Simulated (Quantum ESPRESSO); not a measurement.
# BeSe (F-43m): phonons against volume, part 2 of 8

Aim: how the vibrations of BeSe shift with volume, and the expansion that follows.

Experimental results on record:
- bulk modulus 92 GPa near room temperature (given in “High-Throughput Prediction of Finite-Temperature Properties using the Quasi-Harmonic Approximation”, 2016, arXiv:1603.06924)

Quantum ESPRESSO 7.5; DFT PBE, scalar-relativistic, plane waves, GBRV ultrasoft pseudopotentials.

So far. Step 2 (A first coarse run): The start is under 5.6 GPa at this level and looks like an insulator or semiconductor on this mesh.

The database entry behind the starting cell differs from later determinations by our own check (about 1.3 % short), so it need not match the best structure at ambient conditions.

## (3) Relaxation

Phonons are second derivatives about a minimum, so cell and atoms are relaxed first, inside the symmetry of the start.

Contents of relax.in:

```
&control
   calculation = 'vc-relax'
   prefix = 'x'
   outdir = './tmp'
   pseudo_dir = './pseudo'
   tprnfor = .true.
   tstress = .true.
   forc_conv_thr = 2.0d-05
   etot_conv_thr = 1.0d-07
   nstep = 40
/
&system
   ibrav = 0
   nat = 2
   ntyp = 2
   ecutwfc = 45.0
   ecutrho = 270.0
   occupations = 'fixed'
   nbnd = 7
/
&electrons
   conv_thr = 1.0d-11
   mixing_beta = 0.7
   electron_maxstep = 100
/
&ions
/
&cell
   press_conv_thr = 0.1
/
ATOMIC_SPECIES
 Be      9.0122  Be.upf
 Se     78.9710  Se.upf
CELL_PARAMETERS angstrom
     0.000000000    2.535000000    2.535000000
     2.535000000    0.000000000    2.535000000
     2.535000000    2.535000000    0.000000000
ATOMIC_POSITIONS crystal
 Be     0.000000000   0.000000000   0.000000000
 Se     0.250000000   0.250000000   0.250000000
K_POINTS automatic
 8 8 8 0 0 0
```

Command:

```bash
OMP_NUM_THREADS=1 mpirun -n 8 pw.x -nk 8 -in relax.in > relax.out
```

What it wrote:

```text
[banner, memory and clock lines left out]
Program PWSCF v.7.5

     Message from routine setup:
     using ibrav=0 with symmetry is DISCOURAGED, use correct ibrav instead

     G-vector sticks info

     bravais-lattice index     =            0
     lattice parameter (alat)  =       6.7747  a.u.
     unit-cell volume          =     219.8672 (a.u.)^3
     number of atoms/cell      =            2
     number of atomic types    =            2
     number of electrons       =        10.00
     number of Kohn-Sham states=            7
     kinetic-energy cutoff     =      45.0000  Ry
     charge density cutoff     =     270.0000  Ry
     scf convergence threshold =      1.0E-11
     mixing beta               =       0.7000
     number of iterations used =            8  plain     mixing
     energy convergence thresh.=      1.0E-07
     force convergence thresh. =      2.0E-05
     press convergence thresh. =      1.0E-01
     Exchange-correlation= SLA  PW   PBE  PBE
                           (   1   4   3   4   0   0   0)
     nstep                     =           40

     celldm(1)=   6.774727  celldm(2)=   0.000000  celldm(3)=   0.000000
     celldm(4)=   0.000000  celldm(5)=   0.000000  celldm(6)=   0.000000

     crystal axes: (cart. coord. in units of alat)
               a(1) = (   0.000000   0.707107   0.707107 )
               a(2) = (   0.707107   0.000000   0.707107 )
               a(3) = (   0.707107   0.707107   0.000000 )

     reciprocal axes: (cart. coord. in units 2 pi/alat)
               b(1) = ( -0.707107  0.707107  0.707107 )
               b(2) = (  0.707107 -0.707107  0.707107 )
               b(3) = (  0.707107  0.707107 -0.707107 )

     PseudoPot. # 1 for Be read from file:
     ./pseudo/Be.upf
     Pseudo is Ultrasoft, Zval =  4.0
     Using radial grid of  769 points,  6 beta functions with:
                l(1) =   0
                l(2) =   0
                l(3) =   0
                l(4) =   1
                l(5) =   1
                l(6) =   2
     Q(r) pseudized with 10 coefficients,  rinner =    1.000   1.000   1.000
                                                       1.000   1.000

     PseudoPot. # 2 for Se read from file:
     ./pseudo/Se.upf
     Pseudo is Ultrasoft + core correction, Zval =  6.0
     Using radial grid of  877 points,  6 beta functions with:
                l(1) =   0
                l(2) =   0
                l(3) =   1
                l(4) =   1
                l(5) =   2
                l(6) =   2
     Q(r) pseudized with  8 coefficients,  rinner =    1.300   1.300   1.300
                                                       1.300   1.300

     atomic species   valence    mass     pseudopotential
     Be                4.00     9.01220     Be( 1.00)
     Se                6.00    78.97100     Se( 1.00)

     24 Sym. Ops. (no inversion) found

   Cartesian axes

     site n.     atom                  positions (alat units)
         1        Be     tau(   1) = (   0.0000000   0.0000000   0.0000000  )
         2        Se     tau(   2) = (   0.3535534   0.3535534   0.3535534  )

     number of k points=    29
                       cart. coord. in units 2pi/alat
        k(    1) = (   0.0000000   0.0000000   0.0000000), wk =   0.0039062
        k(    2) = (   0.0883883   0.0883883  -0.0883883), wk =   0.0312500
        k(    3) = (   0.1767767   0.1767767  -0.1767767), wk =   0.0312500
        k(    4) = (   0.2651650   0.2651650  -0.2651650), wk =   0.0312500
        k(    5) = (  -0.3535534  -0.3535534   0.3535534), wk =   0.0156250
        k(    6) = (   0.1767767   0.0000000   0.0000000), wk =   0.0234375
        k(    7) = (   0.2651650   0.0883883  -0.0883883), wk =   0.0937500
        k(    8) = (   0.3535534   0.1767767  -0.1767767), wk =   0.0937500
        k(    9) = (  -0.2651650  -0.4419417   0.4419417), wk =   0.0937500
        k(   10) = (  -0.1767767  -0.3535534   0.3535534), wk =   0.0937500
        k(   11) = (  -0.0883883  -0.2651650   0.2651650), wk =   0.0937500
        k(   12) = (   0.0000000  -0.1767767   0.1767767), wk =   0.0468750
        k(   13) = (   0.3535534   0.0000000   0.0000000), wk =   0.0234375
        k(   14) = (   0.4419417   0.0883883  -0.0883883), wk =   0.0937500
        k(   15) = (  -0.1767767  -0.5303301   0.5303301), wk =   0.0937500
        k(   16) = (  -0.0883883  -0.4419417   0.4419417), wk =   0.0937500
[...]
Dense  grid:    16457 G-vectors     FFT dimensions: (  36,  36,  36)

     Smooth grid:     8873 G-vectors     FFT dimensions: (  30,  30,  30)

     Initial potential from superposition of free atoms

     starting charge       9.9998, renormalised to      10.0000
     Starting wfcs are    9 randomized atomic wfcs

     per-process dynamical memory:    22.3 Mb

     Self-consistent Calculation

     iteration #  1     ecut=    45.00 Ry     beta= 0.70
     Davidson diagonalization with overlap
     ethr =  1.00E-02,  avg # of iterations =  2.8

     Threshold (ethr) on eigenvalues was too large:
     Diagonalizing with lowered threshold

     Davidson diagonalization with overlap
     ethr =  3.33E-04,  avg # of iterations =  2.2

     total energy              =     -71.96140954 Ry
     estimated scf accuracy    <       0.03490580 Ry

     iteration #  2     ecut=    45.00 Ry     beta= 0.70
     Davidson diagonalization with overlap
     ethr =  3.49E-04,  avg # of iterations =  1.0

     total energy              =     -71.96326280 Ry
     estimated scf accuracy    <       0.00126245 Ry

     iteration #  3     ecut=    45.00 Ry     beta= 0.70
     Davidson diagonalization with overlap
     ethr =  1.26E-05,  avg # of iterations =  5.2

     total energy              =     -71.96344487 Ry
     estimated scf accuracy    <       0.00003994 Ry

     iteration #  4     ecut=    45.00 Ry     beta= 0.70
     Davidson diagonalization with overlap
     ethr =  3.99E-07,  avg # of iterations =  5.8

     total energy              =     -71.96348109 Ry
     estimated scf accuracy    <       0.00000232 Ry

     iteration #  5     ecut=    45.00 Ry     beta= 0.70
     Davidson diagonalization with overlap
     ethr =  2.32E-08,  avg # of iterations =  4.6

     total energy              =     -71.96348308 Ry
     estimated scf accuracy    <       0.00000004 Ry

     iteration #  6     ecut=    45.00 Ry     beta= 0.70
     Davidson diagonalization with overlap
     ethr =  4.45E-10,  avg # of iterations =  7.8

     total energy              =     -71.96348325 Ry
     estimated scf accuracy    <          1.4E-09 Ry

     iteration #  7     ecut=    45.00 Ry     beta= 0.70
[...]
b(3) = (  0.692033  0.692033 -0.692033 )

     PseudoPot. # 1 for Be read from file:
     ./pseudo/Be.upf
     Pseudo is Ultrasoft, Zval =  4.0
     Using radial grid of  769 points,  6 beta functions with:
                l(1) =   0
                l(2) =   0
                l(3) =   0
                l(4) =   1
                l(5) =   1
                l(6) =   2
     Q(r) pseudized with 10 coefficients,  rinner =    1.000   1.000   1.000
                                                       1.000   1.000

     PseudoPot. # 2 for Se read from file:
     ./pseudo/Se.upf
     Pseudo is Ultrasoft + core correction, Zval =  6.0
     Using radial grid of  877 points,  6 beta functions with:
                l(1) =   0
                l(2) =   0
                l(3) =   1
                l(4) =   1
                l(5) =   2
                l(6) =   2
     Q(r) pseudized with  8 coefficients,  rinner =    1.300   1.300   1.300
                                                       1.300   1.300

     atomic species   valence    mass     pseudopotential
     Be                4.00     9.01220     Be( 1.00)
     Se                6.00    78.97100     Se( 1.00)

     24 Sym. Ops. (no inversion) found

   Cartesian axes

     site n.     atom                  positions (alat units)
         1        Be     tau(   1) = (   0.0000000   0.0000000   0.0000000  )
         2        Se     tau(   2) = (   0.3612545   0.3612545   0.3612545  )

     number of k points=    29
                       cart. coord. in units 2pi/alat
[...]
k(   22) = (   0.3460165   0.1730082  -0.0000000), wk =   0.0937500
        k(   23) = (  -0.2595124  -0.4325206   0.6055289), wk =   0.1875000
        k(   24) = (  -0.1730082  -0.3460165   0.5190247), wk =   0.0937500
        k(   25) = (  -0.1730082  -0.5190247   0.6920330), wk =   0.0937500
        k(   26) = (  -0.0865041  -0.4325206   0.6055289), wk =   0.1875000
        k(   27) = (  -0.0000000  -0.3460165   0.5190247), wk =   0.0937500
        k(   28) = (  -0.6920330   0.1730082   0.0000000), wk =   0.0468750
        k(   29) = (  -0.6920330   0.3460165   0.0000000), wk =   0.0234375

     Dense  grid:    17477 G-vectors     FFT dimensions: (  40,  40,  40)

     Smooth grid:     9577 G-vectors     FFT dimensions: (  30,  30,  30)

     Initial potential from superposition of free atoms

     starting charge       9.9998, renormalised to      10.0000
     Starting wfcs are    9 randomized atomic wfcs

     per-process dynamical memory:    31.3 Mb

     Self-consistent Calculation

[...]
total energy              =     -71.96603300 Ry
[...]
iteration #  3     ecut=    45.00 Ry     beta= 0.70
     Davidson diagonalization with overlap
     ethr =  1.18E-05,  avg # of iterations =  1.9

     total energy              =     -71.96614526 Ry
     estimated scf accuracy    <       0.00005130 Ry

     iteration #  4     ecut=    45.00 Ry     beta= 0.70
     Davidson diagonalization with overlap
     ethr =  5.13E-07,  avg # of iterations =  2.8

     total energy              =     -71.96615554 Ry
     estimated scf accuracy    <       0.00000239 Ry

     iteration #  5     ecut=    45.00 Ry     beta= 0.70
     Davidson diagonalization with overlap
     ethr =  2.39E-08,  avg # of iterations =  4.3

     total energy              =     -71.96615719 Ry
     estimated scf accuracy    <       0.00000004 Ry

     iteration #  6     ecut=    45.00 Ry     beta= 0.70
     Davidson diagonalization with overlap
     ethr =  3.88E-10,  avg # of iterations =  6.9

     total energy              =     -71.96615731 Ry
     estimated scf accuracy    <          6.2E-09 Ry

     iteration #  7     ecut=    45.00 Ry     beta= 0.70
     Davidson diagonalization with overlap
     ethr =  6.16E-11,  avg # of iterations =  3.0

     total energy              =     -71.96615731 Ry
     estimated scf accuracy    <          5.7E-10 Ry

     iteration #  8     ecut=    45.00 Ry     beta= 0.70
     Davidson diagonalization with overlap
     ethr =  5.67E-12,  avg # of iterations =  4.4

     total energy              =     -71.96615731 Ry
     estimated scf accuracy    <          4.2E-11 Ry

     iteration #  9     ecut=    45.00 Ry     beta= 0.70
     Davidson diagonalization with overlap
     ethr =  4.25E-13,  avg # of iterations =  4.0

     total energy              =     -71.96615731 Ry
     estimated scf accuracy    <          1.9E-13 Ry

     iteration # 10     ecut=    45.00 Ry     beta= 0.70
     Davidson diagonalization with overlap
     ethr =  1.00E-13,  avg # of iterations =  2.1

     End of self-consistent calculation

          k = 0.0000 0.0000 0.0000 (  1243 PWs)   bands (ev):

[...]
k = 0.1730 0.1730-0.1730 (  1203 PWs)   bands (ev):

[...]
k = 0.2595 0.2595-0.2595 (  1191 PWs)   bands (ev):

[...]
k = 0.1730 0.0000-0.0000 (  1211 PWs)   bands (ev):

[...]
k = 0.2595 0.0865-0.0865 (  1204 PWs)   bands (ev):

[...]
k = 0.3460 0.1730-0.1730 (  1193 PWs)   bands (ev):

[...]
k = 0.3460 0.0000-0.0000 (  1198 PWs)   bands (ev):

[...]
k = 0.4325 0.0865-0.0865 (  1202 PWs)   bands (ev):

[...]
k =-0.0000-0.3460 0.3460 (  1195 PWs)   bands (ev):

[...]
k = 0.5190-0.0000 0.0000 (  1202 PWs)   bands (ev):

[...]
k =-0.0865-0.6055 0.6055 (  1191 PWs)   bands (ev):

[...]
k = 0.0000-0.5190 0.5190 (  1202 PWs)   bands (ev):

[...]
k =-0.6920-0.0000 0.0000 (  1186 PWs)   bands (ev):

[...]
k = 0.3460 0.1730-0.0000 (  1196 PWs)   bands (ev):

   -94.3795  -7.5939   1.6078   3.0702   4.0612   9.9975  11.4281

          k =-0.2595-0.4325 0.6055 (  1191 PWs)   bands (ev):

   -94.3795  -7.1660   0.5804   2.5227   3.6113  10.4670  11.2246

          k =-0.1730-0.3460 0.5190 (  1198 PWs)   bands (ev):

   -94.3795  -6.9595   0.1082   2.4106   3.3834  10.6744  10.8788

          k =-0.1730-0.5190 0.6920 (  1191 PWs)   bands (ev):

   -94.3795  -7.0070   0.7526   2.3650   2.8421   9.3389  10.7849

          k =-0.0865-0.4325 0.6055 (  1193 PWs)   bands (ev):

   -94.3795  -6.7909   0.5982   1.6434   2.6665   9.9559  12.1470

          k =-0.0000-0.3460 0.5190 (  1189 PWs)   bands (ev):

   -94.3795  -6.8658   0.6746   1.4916   3.0315  10.5306  11.9609

          k =-0.6920 0.1730 0.0000 (  1192 PWs)   bands (ev):

   -94.3795  -6.7242   0.4524   2.1399   2.2791   9.0274  10.4327

          k =-0.6920 0.3460 0.0000 (  1176 PWs)   bands (ev):

   -94.3795  -6.7078   0.8751   1.4993   2.0000  11.3215  12.2574

     highest occupied, lowest unoccupied level (ev):     5.1954    7.8643

!    total energy              =     -71.96615731 Ry
     estimated scf accuracy    <          4.2E-15 Ry

     The total energy is the sum of the following terms:
     one-electron contribution =     -16.71805678 Ry
     hartree contribution      =       7.83991088 Ry
     xc contribution           =     -34.80230994 Ry
     ewald contribution        =     -28.28570148 Ry

     convergence has been achieved in  10 iterations

     Forces acting on atoms (cartesian axes, Ry/au):

     atom    1 type  1   force =     0.00000000    0.00000000    0.00000000
     atom    2 type  2   force =     0.00000000    0.00000000    0.00000000

     Total force =     0.000000     Total SCF correction =     0.000000

     Computing stress (Cartesian axis) and pressure

          total   stress  (Ry/bohr**3)                   (kbar)     P=        0.29
   0.00000195   0.00000000  -0.00000000            0.29        0.00       -0.00
   0.00000000   0.00000195   0.00000000            0.00        0.29        0.00
   0.00000000   0.00000000   0.00000195            0.00        0.00        0.29

     XML data file, charge density, pseudopotentials, collected wavefunctions
```

Elapsed: 6.7 s, on 8 MPI ranks of Arm Neoverse V2, shared host; 52 s of CPU time.

Relaxation path:

| step | energy less that of the first step (eV) | largest force (eV/Å) | volume (Å³) |
| --- | --- | --- | --- |
| 1 | 0.0000 | 0.0000 | 32.58 |
| 2 | -0.0246 | 0.0000 | 33.51 |
| 3 | -0.0356 | 0.0000 | 34.56 |
| 4 | -0.0358 | 0.0000 | 34.75 |
| 5 | -0.0358 | 0.0000 | 34.76 |
| 6 | -0.0364 | 0.0000 | 34.76 |

| conventional cell, symmetrised | before | after | change |
| --- | --- | --- | --- |
| a (Å) | 5.070 | 5.180 | +2.2 % |
| b (Å) | 5.070 | 5.180 | +2.2 % |
| c (Å) | 5.070 | 5.180 | +2.2 % |
| volume (Å³/atom) | 16.29 | 17.38 | +6.7 % |

The relaxed structure:

```
Be Se
1.0
     0.00000    2.59022    2.59022
     2.59022    0.00000    2.59022
     2.59022    2.59022    0.00000
Be Se
1 1
Direct
  0.00000 0.00000 0.00000
  0.25000 0.25000 0.25000
```

This step gave:

```
volume per atom   : 17.38 Å³
pressure          : 0.02900 GPa
gap on the k-mesh : 2.669 eV
```

After the last step pw.x solved the final cell once more on a basis chosen for it, which moves the energy without moving the atoms.

[end of part 2 of 8]

[Logs are printed without paths, hosts, clocks, repeated set-up lines and the standing remarks that a program may print on its own settings, such as how far it seeks lower states.]

[Hosts, paths, dates, database ids (printed as entryN), source tags and the programs' standing remarks are cut or masked in the printed files.]

[A step with changed settings may run another functional than the one named; its input shows which.]

[Of the runs on displaced cells, only some may be shown.]
